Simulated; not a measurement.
## The energy per atom of Fe2O3 (R-3c)

A reference phase for chemical potentials: Fe2O3 (R-3c).

Main program and level: unnamed code; plane-wave PAW DFT, r2SCAN; relaxation of a reference phase for chemical potentials; PAW set soft_1.

In doubt: warnings of the run leave room for a lower electronic state, so energies may not be the lowest and differences between runs may mislead; on Fe and Co compounds r2SCAN can change the orbital order between nearby geometries, unless the shell is half filled, which bears on forces and vibrations.

## 1. The starting structure

It takes space group R-3c (No. 167, trigonal). The conventional cell has a = 5.092 Å, b = 5.092 Å, c = 13.774 Å, α = 90.00°, β = 90.00°, γ = 120.00°. Nearest to Fe lie 6 O at 1.97 to 2.12 Å. Nearest to O lie 4 Fe at 1.97 to 2.12 Å. Farther neighbours and most contacts between anions are not listed.

## 2. Reference phase

Lattice and positions are set free, within the symmetry that the program keeps.

r2scan/input.yaml

```yaml
crystal:
  lattice:
    - [2.545951, 1.4699055, 4.5914326]
    - [-2.545951, 1.4699055, 4.5914326]
    - [0.0, -2.939811, 4.5914326]
  atoms:
    - { symbol: Fe, position: [0.85482283, 0.85482283, 0.85482283], spin: 4.0 }
    - { symbol: Fe, position: [0.64517717, 0.64517717, 0.64517717], spin: 4.0 }
    - { symbol: Fe, position: [0.14517717, 0.14517717, 0.14517717], spin: 4.0 }
    - { symbol: Fe, position: [0.35482283, 0.35482283, 0.35482283], spin: 4.0 }
    - { symbol: O, position: [0.44459909, 0.75, 0.05540091] }
    - { symbol: O, position: [0.05540091, 0.44459909, 0.75] }
    - { symbol: O, position: [0.25, 0.94459909, 0.55540091] }
    - { symbol: O, position: [0.94459909, 0.55540091, 0.25] }
    - { symbol: O, position: [0.55540091, 0.25, 0.94459909] }
    - { symbol: O, position: [0.75, 0.05540091, 0.44459909] }
magnetization:
  spin_polarized: true
basis:
  ecutwfc: 500
  xc_grid: 2
hamiltonian:
  xc: r2scan
  pseudopotentials: { kind: paw, paw: { folder: soft_1 } }
kpoints:
  mp_grid: { grid: [9, 9, 9] }
scf:
  occupations: { method: fermi_dirac, width: 0.05 }
  max_iter: 150
output:
  forces: true
  stress: true
relax:
  f_tol: 0.01
  max_steps: 60
  cell: {}
checkpoint:
  write: "../r2scan.run"
  compress: false
  write_wavefunctions: false
  write_every: 100000
```

Started as:

```console
dft run input.yaml --threads 4 --pin off --max-ram 6594MiB --backend cpu --events-out ev --progress --plain --runs-dir out
```

Numbers of over 12 decimals in the logs are rounded to 6 here.

The program printed:

```text
[... repeated set-up lines and file paths are left out, and long positions are rounded to six places ...]
Engine: dft, aarch64-unknown-linux-gnu
Pseudopotentials: kind: paw
Pseudopotential: Fe, paw, valence charge 16, recommended cutoff 500 eV (meta_gga), soft_1/Fe.paw
Pseudopotential: O, paw, valence charge 6, recommended cutoff 500 eV (meta_gga), soft_1/O.paw
Functional definition: r2SCAN
  parameter k0 = 0.174
  parameter k1 = 0.065
  parameter a1 = 4.9479
  exchange = r2scan_x(k0 = k0, k1 = k1, a1 = a1)
  correlation = r2scan_c
Crystal: 10 atoms, lattice volume = 103.095 Å³
Basis set: ecut = 500 eV, 2615 PW (Γ), exchange–correlation on 80×80×80 points (8 copies of the dense FFT grid, shifted against one another)
Bands: 70, of which v1, the nominal top of the filled ones, is band 50 counted from 1 (49 counted from 0)
Symmetry: 12 space group operations
Space group: R-3c (ITA 167), of the structure as read, at distance tolerance 4.7e-5 Å
Magnetic group: BNS 167.103 (UNI 1333), of the structure as read, at distance tolerance 4.7e-5 Å
k-points: 85 of 729
Non-local potential: Fe, projectors of the file, l = 0: 3, l = 1: 2, l = 2: 3, l = 3: 1
Non-local potential: O, projectors of the file, l = 0: 2, l = 1: 2, l = 2: 1
PAW form: soft (Blöchl's): semilocal exchange-correlation on the pseudo side does not see the compensation charge
PAW frozen core: Fe, regenerated for the run's functional (the file was generated under x = pbe(κ = 0.804, μ = 0.219515), c = pbe(β = 0.066725))
PAW frozen core: O, regenerated for the run's functional (the file was generated under x = pbe(κ = 0.804, μ = 0.219515), c = pbe(β = 0.066725))
PAW one-centre angular grid: Fe, 590 points (default); XC on 160 Gauss nodes
PAW one-centre angular grid: O, 302 points (default); XC on 160 Gauss nodes
Initial density: superposition of atomic densities (chi_scale 0.1, normalization cell, long waves kept (reshape's long-wave potential 0.01 eV rms))
Starting moments: Σ|m| = 16 μB on 4 of 10 sites
Initial wavefunctions: pseudopotential atomic-orbital guess
Functional: x = r2scan, c = r2scan; τ floored in thin density (d = 2e-4 eV/Å³)
SCF iter   1: F=—  HF=-21352.903012 eV  |F-HF|=—  |Δ(HF+E_count)|=         —  Δρ=7.85e-2 (↑7.85e-2 ↓3.61e-2)  dr2=4.33e0  dr2_τ=1.01e-1  dr2_m=2.09e0  M=17.599 μB ∫|m|=17.599 μB  β_m=1.00  ethr=3.10e-3  ⟨swp⟩=5.8  Hψ=39298  notcnv=0  defer=23
Mixer restart at iter 1: flushing history
preconditioner: auto → Kerker (q_TF=auto, 2.714 Å⁻¹)  [metal: Δε(μ)=0.001 eV  Ē_g=13.026 eV  σ=0.050 eV  W_gap=0.00  n_scr=32 (ndim 8)  ℏωp=30.2 eV  f_vac=0.000  D(μ)=11.61/eV (n_scr^D=168)]
spin=Collinear: Kerker preconditioning applied to the charge; magnetization (m = ρ↑ − ρ↓) channel mixes plain (no charge-response kernel on spin).
SCF iter   2: F=—  HF=-21353.106629 eV  |F-HF|=—  |Δ(HF+E_count)|=   2.04e-1  Δρ=3.46e-2 (↑3.46e-2 ↓2.16e-2)  dr2=1.58e0  dr2_τ=5.24e-2  dr2_m=2.98e-1  M=18.685 μB ∫|m|=18.685 μB  β_m=1.00  ethr=3.10e-3  ⟨swp⟩=2.8  Hψ=23181  notcnv=0  defer=1213  κ⁻¹=1.0e0(r=1)
SCF iter   3: F=—  HF=-21353.505020 eV  |F-HF|=—  |Δ(HF+E_count)|=   3.98e-1  Δρ=1.71e-2 (↑1.71e-2 ↓1.43e-2)  dr2=7.52e-1  dr2_τ=1.07e-2  dr2_m=2.28e-2  M=19.601 μB ∫|m|=19.601 μB  β_m=1.00  ethr=1.58e-3  ⟨swp⟩=2.0  Hψ=16751  notcnv=0  defer=1211  κ⁻¹=4.6e-2(r=2)
SCF iter   4: F=—  HF=-21354.436764 eV  |F-HF|=—  |Δ(HF+E_count)|=   9.32e-1  Δρ=8.94e-3 (↑8.94e-3 ↓8.27e-3)  dr2=1.94e-1  dr2_τ=3.27e-3  dr2_m=1.48e-2  M=19.981 μB ∫|m|=19.987 μB  β_m=1.00  ethr=7.52e-4  ⟨swp⟩=2.4  Hψ=22054  notcnv=0  defer=1210  κ⁻¹=1.5e-2(r=3)
SCF iter   5: F=—  HF=-21354.707871 eV  |F-HF|=—  |Δ(HF+E_count)|=         —  Δρ=6.44e-3 (↑4.09e-3 ↓6.44e-3)  dr2=7.69e-2  dr2_τ=8.51e-4  dr2_m=9.02e-3  M=19.998 μB ∫|m|=20.006 μB  β_m=1.00  ethr=1.94e-4  ⟨swp⟩=2.4  Hψ=23034  notcnv=0  defer=1210
Mixer restart at iter 5: flushing history
SCF iter   6: F=—  HF=-21354.717168 eV  |F-HF|=—  |Δ(HF+E_count)|=   9.30e-3  Δρ=3.48e-3 (↑3.48e-3 ↓3.39e-3)  dr2=4.36e-2  dr2_τ=4.63e-4  dr2_m=1.92e-5  M=19.998 μB ∫|m|=20.005 μB  β_m=1.00  ethr=7.69e-5  ⟨swp⟩=1.0  Hψ=11913  notcnv=0  defer=1209  κ⁻¹=1.0e0(r=1)
SCF iter   7: F=—  HF=-21354.733530 eV  |F-HF|=—  |Δ(HF+E_count)|=   1.64e-2  Δρ=2.22e-3 (↑2.16e-3 ↓2.22e-3)  dr2=1.63e-2  dr2_τ=2.17e-4  dr2_m=5.64e-5  M=19.997 μB ∫|m|=20.003 μB  β_m=1.00  ethr=4.36e-5  ⟨swp⟩=1.0  Hψ=11900  notcnv=0  defer=1209  κ⁻¹=2.0e-1(r=2)
SCF iter   8: F=—  HF=-21354.744797 eV  |F-HF|=—  |Δ(HF+E_count)|=   1.13e-2  Δρ=1.41e-3 (↑1.06e-3 ↓1.41e-3)  dr2=6.24e-3  dr2_τ=6.93e-5  dr2_m=6.07e-5  M=19.996 μB ∫|m|=20.002 μB  β_m=1.00  ethr=1.63e-5  ⟨swp⟩=1.5  Hψ=13518  notcnv=0  defer=1209  κ⁻¹=7.5e-3(r=3)
SCF iter   9: F=—  HF=-21354.747957 eV  |F-HF|=—  |Δ(HF+E_count)|=   3.16e-3  Δρ=6.44e-4 (↑4.61e-4 ↓6.44e-4)  dr2=1.55e-3  dr2_τ=1.41e-5  dr2_m=5.55e-5  M=19.996 μB ∫|m|=20.002 μB  β_m=1.00  ethr=6.24e-6  ⟨swp⟩=2.0  Hψ=19326  notcnv=0  defer=1209  κ⁻¹=7.1e-4(r=4)
SCF iter  10: F=—  HF=-21354.747706 eV  |F-HF|=—  |Δ(HF+E_count)|=   2.51e-4  Δρ=3.68e-4 (↑3.64e-4 ↓3.68e-4)  dr2=7.08e-4  dr2_τ=4.51e-6  dr2_m=1.15e-5  M=19.996 μB ∫|m|=20.002 μB  β_m=1.00  ethr=1.55e-6  ⟨swp⟩=2.5  Hψ=21058  notcnv=0  defer=1209  κ⁻¹=3.6e-4(r=5)
SCF iter  11: F=—  HF=-21354.747488 eV  |F-HF|=—  |Δ(HF+E_count)|=   2.18e-4  Δρ=3.04e-4 (↑1.72e-4 ↓3.04e-4)  dr2=1.59e-4  dr2_τ=2.70e-6  dr2_m=7.70e-6  M=19.996 μB ∫|m|=20.002 μB  β_m=1.00  ethr=7.08e-7  ⟨swp⟩=2.1  Hψ=17256  notcnv=0  defer=1209  κ⁻¹=2.6e-4(r=6)
SCF iter  12: F=—  HF=-21354.747679 eV  |F-HF|=—  |Δ(HF+E_count)|=   1.91e-4  Δρ=1.64e-4 (↑1.05e-4 ↓1.64e-4)  dr2=5.22e-5  dr2_τ=9.26e-7  dr2_m=1.69e-6  M=19.996 μB ∫|m|=20.002 μB  β_m=1.00  ethr=1.59e-7  ⟨swp⟩=2.3  Hψ=17459  notcnv=0  defer=1207  κ⁻¹=5.6e-5(r=7)
SCF iter  13: F=—  HF=-21354.747729 eV  |F-HF|=—  |Δ(HF+E_count)|=   4.91e-5  Δρ=1.12e-4 (↑7.65e-5 ↓1.12e-4)  dr2=2.73e-5  dr2_τ=4.95e-7  dr2_m=7.39e-7  M=19.996 μB ∫|m|=20.002 μB  β_m=1.00  ethr=5.22e-8  ⟨swp⟩=1.5  Hψ=13276  notcnv=0  defer=1207  κ⁻¹=2.5e-5(r=8)
SCF iter  14: F=—  HF=-21354.747761 eV  |F-HF|=—  |Δ(HF+E_count)|=   3.24e-5  Δρ=5.07e-5 (↑4.44e-5 ↓5.07e-5)  dr2=4.09e-6  dr2_τ=8.99e-8  dr2_m=2.34e-7  M=19.996 μB ∫|m|=20.002 μB  β_m=1.00  ethr=2.73e-8  ⟨swp⟩=2.0  Hψ=19706  notcnv=0  defer=1207  κ⁻¹=3.4e-6(r=8)
SCF iter  15: F=—  HF=-21354.747771 eV  |F-HF|=—  |Δ(HF+E_count)|=   9.76e-6  Δρ=2.20e-5 (↑2.13e-5 ↓2.20e-5)  dr2=1.05e-6  dr2_τ=2.39e-8  dr2_m=4.93e-9  M=19.996 μB ∫|m|=20.002 μB  β_m=1.00  ethr=4.09e-9  ⟨swp⟩=2.5  Hψ=20516  notcnv=0  defer=1207  κ⁻¹=4.6e-6(r=8)
SCF iter  16: F=—  HF=-21354.747772 eV  |F-HF|=—  |Δ(HF+E_count)|=   1.08e-6  Δρ=8.67e-6 (↑8.27e-6 ↓8.67e-6)  dr2=1.51e-7  dr2_τ=4.21e-9  dr2_m=1.05e-8  M=19.996 μB ∫|m|=20.002 μB  β_m=1.00  ethr=1.05e-9  ⟨swp⟩=2.0  Hψ=20327  notcnv=0  defer=1207  κ⁻¹=4.5e-6(r=8)
SCF iter  17: F=—  HF=-21354.747772 eV  |F-HF|=—  |Δ(HF+E_count)|=   1.41e-7  Δρ=4.29e-6 (↑4.29e-6 ↓3.98e-6)  dr2=3.02e-8  dr2_τ=8.99e-10  dr2_m=1.71e-10  M=19.996 μB ∫|m|=20.002 μB  β_m=1.00  ethr=1.51e-10  ⟨swp⟩=2.0  Hψ=18709  notcnv=0  defer=1207  κ⁻¹=1.1e-5(r=8)
SCF iter  18: F=-21354.747772 eV  HF=-21354.747772 eV  |F-HF|=1.81e-8  |Δ(HF+E_count)|=   9.77e-8  Δρ=2.83e-6 (↑2.26e-6 ↓2.83e-6)  dr2=1.27e-8  dr2_τ=3.60e-10  dr2_m=2.24e-10  M=19.996 μB ∫|m|=20.002 μB  ethr=3.02e-11  ⟨swp⟩=2.0  Hψ=34742  notcnv=0
SCF 1 converged in 18 iterations: F = -21354.747772 eV  dr2 = 1.27e-8
  greatest PAW one-centre occupation: 1.003 electrons in one spin orbital (limit 2), on the Fe atom at site 2 (counted from 0), in its partial waves of l = 1
relax step   1: F+E_penalty+E_count = -21354.74777200 eV  Δ(F+E_penalty+E_count) = +0.000e0 eV  max|allowed force component| = 3.170e-2 eV/Å  Δτ_max = 0.0000 Å  P = +0.560 GPa  Ω = 103.095 Å³  (18 SCF iters, dr2 threshold 1.00e-7 eV, accepted)
[... the SCF cycles and remarks between the steps are left out from here to the last step ...]
relax step   2: F+E_penalty+E_count = -21354.74811653 eV  Δ(F+E_penalty+E_count) = -3.445e-4 eV  max|allowed force component| = 2.085e-2 eV/Å  Δτ_max = 0.0017 Å  P = +0.191 GPa  Ω = 103.263 Å³  energy of the carried Pulay correction = -2.352e-4 eV  (7 SCF iters, dr2 threshold 8.98e-7 eV, accepted)
relax step   3: F+E_penalty+E_count = -21354.74810177 eV  Δ(F+E_penalty+E_count) = +1.476e-5 eV  max|allowed force component| = 8.914e-3 eV/Å  Δτ_max = 0.0014 Å  P = -0.020 GPa  Ω = 103.361 Å³  energy of the carried Pulay correction = -3.733e-4 eV  (8 SCF iters, dr2 threshold 1.02e-7 eV, accepted)
Initial wavefunctions: pseudopotential atomic-orbital guess (no wavefunctions were taken with the density)
iter 1 solved again at ethr=4.17e-8 eV; its pass at ethr=3.10e-3 eV (dr2=4.17e-5 eV) is discarded
SCF iter   1: F=—  HF=-21354.748472 eV  |F-HF|=—  |Δ(HF+E_count)|=         —  Δρ=3.34e-5 (↑1.87e-5 ↓3.34e-5)  dr2=1.16e-6  dr2_τ=5.66e-8  dr2_m=2.32e-7  M=19.997 μB ∫|m|=20.003 μB  β_m=1.00  ethr=4.17e-8  ⟨swp⟩=3.9  Hψ=76374  notcnv=0
SCF iter   2: F=—  HF=-21354.748483 eV  |F-HF|=—  |Δ(HF+E_count)|=   1.06e-5  Δρ=1.31e-5 (↑1.31e-5 ↓1.10e-5)  dr2=2.46e-8  dr2_τ=5.62e-8  dr2_m=7.56e-8  M=19.997 μB ∫|m|=20.003 μB  β_m=1.00  ethr=1.16e-9  ⟨swp⟩=3.0  Hψ=22153  notcnv=0  κ⁻¹=1.0e0(r=1)
SCF iter   3: F=—  HF=-21354.748483 eV  |F-HF|=—  |Δ(HF+E_count)|=   2.80e-7  Δρ=6.97e-6 (↑6.97e-6 ↓6.42e-6)  dr2=1.72e-8  dr2_τ=1.25e-8  dr2_m=6.38e-9  M=19.997 μB ∫|m|=20.003 μB  β_m=1.00  ethr=2.46e-11  ⟨swp⟩=2.0  Hψ=20377  notcnv=0  κ⁻¹=2.7e-2(r=2)
SCF iter   4: F=—  HF=-21354.748483 eV  |F-HF|=—  |Δ(HF+E_count)|=   1.73e-7  Δρ=4.29e-6 (↑4.29e-6 ↓4.24e-6)  dr2=1.20e-8  dr2_τ=4.96e-9  dr2_m=5.05e-10  M=19.997 μB ∫|m|=20.003 μB  β_m=1.00  ethr=1.72e-11  ⟨swp⟩=2.9  Hψ=21332  notcnv=0  κ⁻¹=1.1e-3(r=3)
SCF iter   5: F=—  HF=-21354.748483 eV  |F-HF|=—  |Δ(HF+E_count)|=   1.24e-7  Δρ=2.00e-6 (↑1.85e-6 ↓2.00e-6)  dr2=5.87e-9  dr2_τ=7.96e-10  dr2_m=2.14e-10  M=19.997 μB ∫|m|=20.003 μB  β_m=1.00  ethr=1.20e-11  ⟨swp⟩=2.3  Hψ=17947  notcnv=0  κ⁻¹=2.8e-4(r=4)
SCF iter   6: F=—  HF=-21354.748483 eV  |F-HF|=—  |Δ(HF+E_count)|=   2.52e-8  Δρ=1.16e-6 (↑6.95e-7 ↓1.16e-6)  dr2=1.79e-9  dr2_τ=8.08e-11  dr2_m=4.46e-10  M=19.997 μB ∫|m|=20.003 μB  β_m=1.00  ethr=5.87e-12  ⟨swp⟩=2.0  Hψ=17168  notcnv=0  κ⁻¹=2.3e-5(r=5)
SCF iter   7: F=—  HF=-21354.748483 eV  |F-HF|=—  |Δ(HF+E_count)|=  3.82e-10  Δρ=7.49e-7 (↑6.13e-7 ↓7.49e-7)  dr2=8.56e-10  dr2_τ=4.25e-11  dr2_m=1.43e-10  M=19.997 μB ∫|m|=20.003 μB  β_m=1.00  ethr=1.79e-12  ⟨swp⟩=1.5  Hψ=15504  notcnv=0  κ⁻¹=4.3e-6(r=6)
SCF iter   8: F=—  HF=-21354.748483 eV  |F-HF|=—  |Δ(HF+E_count)|=  9.28e-10  Δρ=2.20e-7 (↑1.61e-7 ↓2.20e-7)  dr2=7.53e-11  dr2_τ=2.44e-12  dr2_m=2.11e-12  M=19.997 μB ∫|m|=20.003 μB  β_m=1.00  ethr=1.00e-12  ⟨swp⟩=2.4  Hψ=19162  notcnv=0  κ⁻¹=1.8e-6(r=7)
SCF iter   9: F=—  HF=-21354.748483 eV  |F-HF|=—  |Δ(HF+E_count)|=  2.55e-11  Δρ=2.02e-7 (↑1.30e-7 ↓2.02e-7)  dr2=3.22e-11  dr2_τ=2.92e-12  dr2_m=9.43e-12  M=19.997 μB ∫|m|=20.003 μB  β_m=1.00  ethr=1.00e-12  ⟨swp⟩=1.8  Hψ=14831  notcnv=0  κ⁻¹=1.3e-6(r=8)
SCF iter  10: F=-21354.748483 eV  HF=-21354.748483 eV  |F-HF|=5.09e-11  |Δ(HF+E_count)|=  7.64e-11  Δρ=2.58e-7 (↑6.13e-8 ↓2.58e-7)  dr2=7.14e-11  dr2_τ=1.62e-12  dr2_m=1.38e-11  M=19.997 μB ∫|m|=20.003 μB  ethr=1.00e-12  ⟨swp⟩=2.8  Hψ=33854  notcnv=0
SCF 4 converged in 10 iterations: F = -21354.748483 eV  dr2 = 7.14e-11
relax step   4: F+E_penalty+E_count = -21354.74848348 eV  Δ(F+E_penalty+E_count) = -3.817e-4 eV  max|allowed force component| = 8.824e-3 eV/Å  Δτ_max = 0.0000 Å  P = -0.021 GPa  Ω = 103.361 Å³  stress off target by 3.40e-2 GPa  SCF on the basis re-selected at this cell (its energy is not comparable with the rows above)  (10 SCF iters)
basis re-selected at this cell: Δ(F+E_penalty+E_count) = -3.817e-4 eV, ΔP = -0.000 GPa vs the last step (what re-selecting the basis moved, of the pressure what is left beyond the Pulay correction that the steps carried, after the strain that the cell walked [...]
WARN: an SCF from antiferromagnetic starting moments (-4.19, 4.19, -4.19, 4.19, 0.00, 0.00, 0.00, 0.00, 0.00, 0.00 Bohr magnetons, atom by atom) was not made, by what the run has read of turns of its moments that order reads lower: the deck asks for what bars [...]
SCF converged after 10 iterations
Stability not checked: this state was not tested for a lower state beside it, because the mixer in use, unlike msr1, does not test its closes by its own steps (another_mixer; see scf.mixing.algorithm and scf.lower_state_search)
Magnetization: 19.9965 μB (59.9983 up, 40.0017 down)
Absolute magnetization: 20.0026 μB (∫|ρ↑−ρ↓|, with the PAW one-centre terms)
Spin contamination: 0.0261 ħ² per cell (⟨S²⟩ above its minimum at these occupations)
Per-site moments (μB) at R_I (Å): [(3.928405, 0.811755), (3.928405, 0.811755), (3.928405, 0.811755), [... 7 left out ...]
Free energy (F): -21354.748483 eV
Harris-Foulkes:  -21354.748483 eV  (|F-HF|=5.09e-11)
Internal energy: -21354.747394 eV  (E = F + TS)
E sigma→0 (E₀):  -21354.747939 eV
Entropy (-TS):   -0.001089 eV (-0.109 meV/atom)
Fermi energy:    10.831783 eV
--- Per-component energies (eV) ---
  E_band       = -1492.107482
  E_kinetic    = 2284.079390
  E_local      = -12413.177543  (includes V_loc(G=0)·N_el)
  E_nonlocal   = 1483.917000
  E_hartree    = 4960.904934
  E_xc         = -838.958644
  E_vxc        = -1223.123176  (∫ρ·V_xc dr)
  E_paw        = -6553.236594  (= ΣΔE_a)
  E_vpaw       = -1627.230662  (= ΣTr[D̂ρ^β])
  E_aug_tail   = -0.003414  (compensation charges beyond the density's cutoff)
  E_vtau       = 81.621626  (kinetic-family band-sum trace: ∫τ·v_τ [+ j·A + Jᵃ·Aᵃ] dr)
  E_ewald      = -10276.922980
  E_core_change = -1.349543  (= ΣΔE_core)
  E_smearing   = -0.001089  (= −TS)
  E_closure    = -0.000000  (closes the sum)
  Σ components = -21354.748483   (vs F -21354.748483, Δ=0.00e0)
--- Forces (eV/Å), atoms counted from 1 ---
  atom   1  Fe    -0.00000000     0.00000000     0.00882382
  atom   2  Fe     0.00000000    -0.00000000    -0.00882382
  atom   3  Fe     0.00000000    -0.00000000    -0.00882382
  atom   4  Fe    -0.00000000     0.00000000     0.00882382
  atom   5  O     -0.00331586    -0.00574324    -0.00000000
  atom   6  O      0.00663172     0.00000000    -0.00000000
  atom   7  O      0.00331586    -0.00574324    -0.00000000
  atom   8  O     -0.00663172    -0.00000000     0.00000000
  atom   9  O      0.00331586     0.00574324     0.00000000
  atom  10  O     -0.00331586     0.00574324     0.00000000
  max |Σ_I F_I| component: 2.31e-18 eV/Å
--- Stress (GPa, compression-positive) ---
       -0.033984       0.000000      -0.000000
        0.000000      -0.033984      -0.000000
       -0.000000      -0.000000       0.005819
  P = ⅓ Tr σ = -0.0207 GPa (-0.207 kbar)
--- Relaxed structure (3 steps of the walk, 3 accepted, 1 SCFs on fresh bases) ---
  F+E_penalty+E_count = -21354.74848348 eV   max|allowed force component| = 8.824e-3 eV/Å   (the final SCF, on the basis selected at the relaxed cell)
  cell:  # Å, volume = 103.3614 Å³
    - [2.549044, 1.471691, 4.592121]
    - [-2.549044, 1.471691, 4.592121]
    - [0, -2.943382, 4.592121]
  atoms:
    - { symbol: Fe, position: [0.855052, 0.855052, 0.855052] }
    - { symbol: Fe, position: [0.644948, 0.644948, 0.644948] }
    - { symbol: Fe, position: [0.144948, 0.144948, 0.144948] }
    - { symbol: Fe, position: [0.355052, 0.355052, 0.355052] }
    - { symbol: O, position: [0.444795, 0.75, 0.055205] }
    - { symbol: O, position: [0.055205, 0.444795, 0.75] }
    - { symbol: O, position: [0.25, 0.944795, 0.555205] }
    - { symbol: O, position: [0.944795, 0.555205, 0.250000] }
    - { symbol: O, position: [0.555205, 0.25, 0.944795] }
    - { symbol: O, position: [0.75, 0.055205, 0.444795] }
```

The job ended after 3.2 min (4 threads of Arm Neoverse V1, shared host; peak memory 1.4 GiB).

The steps of the relaxation:

```
step  energy less that of the first step (eV)  largest force component (eV/Å)  pressure (GPa)  volume (Å³)
   1                                   0.0000                          0.0317            0.56       103.10
   2                                  -0.0003                          0.0208            0.19       103.26
   3                                  -0.0003                          0.0089           -0.02       103.36
  4*                                  -0.0007                          0.0088           -0.02       103.36
```

Relaxation steps marked * repeat the geometry before them on a plane-wave basis chosen anew for their cell, so energy and pressure can jump there.

Forces are held to the 12 operations that the run works with; a distortion that breaks them can't arise in this run.

```
conventional cell, symmetrised  before   after  change
                         a (Å)   5.092   5.098  +0.1 %
                         b (Å)   5.092   5.098  +0.1 %
                         c (Å)  13.774  13.776  +0.0 %
              volume (Å³/atom)   10.31   10.34  +0.3 %
```

Final coordinates:

```xyz
10
Lattice="2.5490 1.4717 4.5921 -2.5490 1.4717 4.5921 0.0000 -2.9434 4.5921" Properties=species:S:1:pos:R:3 pbc="T T T"
Fe    0.0000    0.0000   11.7795
Fe    0.0000    0.0000    8.8850
Fe    0.0000    0.0000    1.9969
Fe    0.0000    0.0000    4.8913
O    -0.7780    1.5959    5.7402
O    -0.9931   -1.4717    5.7402
O    -1.7711    0.1242    8.0362
O     0.9931    1.4717    8.0362
O     0.7780   -1.5959    8.0362
O     1.7711   -0.1242    5.7402
```

This step gave:

| Item | Value |
| --- | --- |
| total moment | 20.00 μB |
| integral of the absolute spin density | 20.00 μB |
| spin contamination | 0.02610 |
| energy per atom on the program's zero | -2135.4748 eV |

Site moment by atom:

```
atom  site moment (μB)
 Fe1              3.93
 Fe2              3.93
 Fe3              3.93
 Fe4              3.93
  O5              0.45
  O6              0.45
  O7              0.45
  O8              0.45
  O9              0.45
 O10              0.45
```

## 3. Summary of results

* formation energy from Fe (bcc) and O (O2 molecule): -1.526 eV/atom
* volume per atom, start and end: 10.31 and 10.34 Å³
* cell vectors at the end, lengths: 5.454, 5.454, 5.454 Å
* total moment per atom: 2.00 μB

In words: The cell grew by 0.3 % in volume. The energy per atom is on the program's own zero and has a meaning only in differences between runs alike. One magnetic start was tried, so a lower magnetic order may exist.

[Logs are printed without paths, hosts, clocks, repeated set-up lines and the standing remarks that a program may print on its own settings, such as how far it seeks lower states.]

[Elemental Th, Pa, Ac and Ra were run at their measured lattice, without relaxation.]

[Hosts, paths, dates, database ids (printed as entryN), source tags and the programs' standing remarks are cut or masked in the printed files.]
